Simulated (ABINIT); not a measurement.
# How the form of the self-energy moves the gap of NbAgO3 (Pm-3m), part 2 of 2

How much does the gap of NbAgO3 (Pm-3m) depend on the approximation to the self-energy?

ABINIT 10.8.3.22 (patched build); LDA and many-body steps on it, plane waves. Known limits of the many-body steps: not at the basis limit; d shell near the gap, gap tends to lie low; no spin-orbit coupling; coarse k mesh.

So far. Step 5 (G0W0, Hybertsen-Louie plasmon pole): Against G0W0 in ABINIT (2×2×2 mesh, 68 bands, screening to 114.3 eV, Godby-Needs plasmon pole), the gap moves by +0.546 eV. Step 6 (G0W0, Engel-Farid plasmon pole): Against G0W0 in ABINIT (2×2×2 mesh, 68 bands, screening to 114.3 eV, Godby-Needs plasmon pole), the gap moves by −0.032 eV.

## Step 7: One-shot COHSEX

This step: one-shot COHSEX on LDA, plane waves, norm-conserving pseudopotentials.

File run.abi:

```
acell 3*1.0 Angstrom
rprim 
  4.023986000000 0.000000000000 0.000000000000
  0.000000000000 4.023986000000 0.000000000000
  0.000000000000 0.000000000000 4.023986000000
ntypat 3
znucl 41 47 8
natom 5
typat 1 2 3 3 3
xred 
  0.000000000000 0.000000000000 0.000000000000
  0.500000000000 0.500000000000 0.500000000000
  0.500000000000 0.000000000000 0.000000000000
  0.000000000000 0.500000000000 0.000000000000
  0.000000000000 0.000000000000 0.500000000000
pp_dirpath "pseudos"
pseudos "Nb.upf, Ag.upf, O.upf"
ecut 39
ngkpt 2 2 2
nshiftk 1
shiftk 0 0 0
kptopt 1
chksymbreak 0
istwfk *1
occopt 1
irdwfk 1
optdriver 4
nband 68
gwcalctyp 7
ecutsigx 39
symsigma 1
nkptgw 3
kptgw 
  0.5000000000 0.5000000000 0.0000000000
  0.5000000000 0.0000000000 0.0000000000
  0.0000000000 0.0000000000 0.0000000000
bdgw 
  23 27
  24 28
  23 28
ecuteps 4.2
irdscr 1
indata_prefix "in"
outdata_prefix "out"
tmpdata_prefix "tmp"
```

Launch:

```
$ abinit run.abi > log
```

Numbers of over 12 decimals in the logs are rounded to 6 here.

The log of the run:

```text
.Version 10.8.3.22 of ABINIT. v10.8.2 released Aug 2026.

 Symmetries : space group Pm -3 m (#221); Bravais cP (primitive cubic)
[... echo of the input left out ...]
== DATASET  1 ==================================================================
-   mpi_nproc: 1, omp_nthreads: -1 (-1 if OMP is not activated)

--- !DatasetInfo
iteration_state: {dtset: 1, }
dimensions: {natom: 5, nkpt: 4, mband: 68, nsppol: 1, nspinor: 1, nspden: 1, mpw: 5137, }
cutoff_energies: {ecut:  39.0, pawecutdg:  -1.0, }
[...]
Band     E0 <VxcDFT>   SigX SigC(E0)      Z dSigC/dE  Sig(E)    E-E0       E
[...]
27   7.287 -16.852 -10.956  -6.111   1.000   0.000 -17.067  -0.215   7.073
       28   7.287 -16.852 -10.956  -6.111   1.000   0.000 -17.067  -0.215   7.073

== END DATASET(S) ==============================================================
================================================================================

 -outvars: echo values of variables after computation  --------
           etotal      0.0000000000E+00
            nband          68
             nkpt           4
          spgroup         221
 [... the other variables as echoed above ...]

 Calculation completed.
```

Run time: 6.7 s. Hardware: 1 MPI rank of Arm Neoverse V1, shared host; peak memory 0.27 GiB.

Numbers from this step:

| Quantity | Value |
| --- | --- |
| quasiparticle gap on the points computed | 2.591 eV |
| starting gap on the mesh | 1.309 eV |
| k of the valence top | 0.5, 0.5, 0 |
| k of the conduction bottom | 0.5, 0, 0 |
| least direct quasiparticle gap on the computed points | 3.063 eV |

Against G0W0 in ABINIT (2×2×2 mesh, 68 bands, screening to 114.3 eV, Godby-Needs plasmon pole), the gap moves by +0.170 eV.

## Step 8: One-shot Hartree-Fock

This step: one-shot Hartree-Fock on LDA, plane waves, norm-conserving pseudopotentials.

Changes to run.abi since step 7:

```diff
@@ -27,4 +27,4 @@
 optdriver 4
-nband 68
-gwcalctyp 7
+nband 29
+gwcalctyp 5
 ecutsigx 39
@@ -40,4 +40,4 @@
   23 28
-ecuteps 4.2
-irdscr 1
+ixc_sigma 40
+fftgw 31
 indata_prefix "in"
```

Launch:

```
$ abinit run.abi > log
```

The log of the run:

```text
.Version 10.8.3.22 of ABINIT. v10.8.2 released Aug 2026.

 Symmetries : space group Pm -3 m (#221); Bravais cP (primitive cubic)
[... echo of the input left out ...]
== DATASET  1 ==================================================================
-   mpi_nproc: 1, omp_nthreads: -1 (-1 if OMP is not activated)

--- !DatasetInfo
iteration_state: {dtset: 1, }
dimensions: {natom: 5, nkpt: 4, mband: 29, nsppol: 1, nspinor: 1, nspden: 1, mpw: 5137, }
cutoff_energies: {ecut:  39.0, pawecutdg:  -1.0, }
[...]
Band     E0 <VxcDFT>   SigX SigC(E0)      Z dSigC/dE  Sig(E)    E-E0       E
[...]
27   7.287 -16.852 -10.956   0.000   1.000   0.000 -10.956   5.896  13.183
       28   7.287 -16.852 -10.956   0.000   1.000   0.000 -10.956   5.896  13.183

== END DATASET(S) ==============================================================
================================================================================

 -outvars: echo values of variables after computation  --------
           etotal      0.0000000000E+00
            nband          29
             nkpt           4
          spgroup         221
 [... the other variables as echoed above ...]

 Calculation completed.
```

Run time: 5.8 s. Hardware: 1 MPI rank; peak memory 0.26 GiB.

Numbers from this step:

* quasiparticle gap on the points computed: 12.21 eV
* starting gap on the mesh: 1.309 eV
* k of the valence top: 0.5, 0.5, 0
* k of the conduction bottom: 0, 0, 0
* least direct quasiparticle gap on the computed points: 13.25 eV

Against G0W0 in ABINIT (2×2×2 mesh, 68 bands, screening to 114.3 eV, Godby-Needs plasmon pole), the gap moves by +9.789 eV.

## Step 9: Side by side

Times are wall times on 1 MPI rank of Arm Neoverse V1, shared host, good to a factor of about two. A run's time includes the screening step that it read.

```csv
run,mesh,bands,screening cutoff (eV),DFT gap (eV),gap on the mesh (eV),direct (eV),ε∞ used,time
"G0W0, Godby-Needs plasmon pole",2×2×2,68,114.3,1.309,2.421,2.927,18.30,40 s
"G0W0, Hybertsen-Louie plasmon pole",2×2×2,68,114.3,1.309,2.967,3.221,18.30,39 s
"G0W0, Engel-Farid plasmon pole",2×2×2,68,114.3,1.309,2.389,2.885,18.30,34 s
one-shot COHSEX,2×2×2,68,114.3,1.309,2.591,3.063,18.30,31 s
one-shot Hartree-Fock,2×2×2,-,-,1.309,12.210,13.255,-,5.8 s
```

## Step 10: What came out

| Item | Value |
| --- | --- |
| G0W0, Godby-Needs plasmon pole | 2.421 eV |
| G0W0, Hybertsen-Louie plasmon pole | 2.967 eV |
| G0W0, Engel-Farid plasmon pole | 2.389 eV |
| one-shot COHSEX | 2.591 eV |
| one-shot Hartree-Fock | 12.210 eV |
| known limits | not at the basis limit; d shell near the gap, gap tends to lie low; no spin-orbit coupling; coarse k mesh |

In words: G0W0, Hybertsen-Louie plasmon pole: +0.546 eV against G0W0, Godby-Needs plasmon pole. G0W0, Engel-Farid plasmon pole: −0.032 eV against G0W0, Godby-Needs plasmon pole. One-shot COHSEX: +0.170 eV against G0W0, Godby-Needs plasmon pole. One-shot Hartree-Fock: +9.789 eV against G0W0, Godby-Needs plasmon pole. Bare exchange alone opens the gap to 12.21 eV; against G0W0, correlation takes back 9.79 eV. Bands and cutoff are finite, so the gap is not at the basis limit. The miss can reach some tenths of an eV and take either sign; the mesh is an error of its own. In the G0W0 runs levels were corrected at 3 k points alone, so a gap called «on the mesh» is the least over those, and an edge elsewhere would be missed. The 2×2×2 mesh is coarse for this cell, which bears on the long-range parts of exchange and screening. This is the ideal cubic cell; many perovskites, halides above all, are cubic only on average, and local tilts or off-centring can widen the gap. A d shell, filled or nearly so, lies near the gap. One-shot GW converges very slowly in bands there, not always from below, and on a semilocal start the gap tends to come out low; starts rich in exact exchange can overshoot instead. The many-body steps are scalar-relativistic: spin-orbit coupling is not in them.

[Paths, hosts, dates, memory and timing lines, banners, echoed tables and standing remarks are left out of the program output.]

[Logs are printed without paths, hosts, clocks, repeated set-up lines and the standing remarks that a program may print on its own settings, such as how far it seeks lower states.]

[Runs of the session that timed out or met a known fault of the program may be left out.]

[Hosts, paths, dates, database ids (printed as entryN), source tags and the programs' standing remarks are cut or masked in the printed files.]

[G0W0 gaps are taken among the corrected bands and points alone; a level outside them can change the order at an edge.]

[Where the unnamed code stands beside ABINIT at settings called matched, ABINIT's density can come from a denser mesh and the files from another edition; pairs whose starting gaps differed by over 0.03 eV were left out, so agreement reads better than it is.]
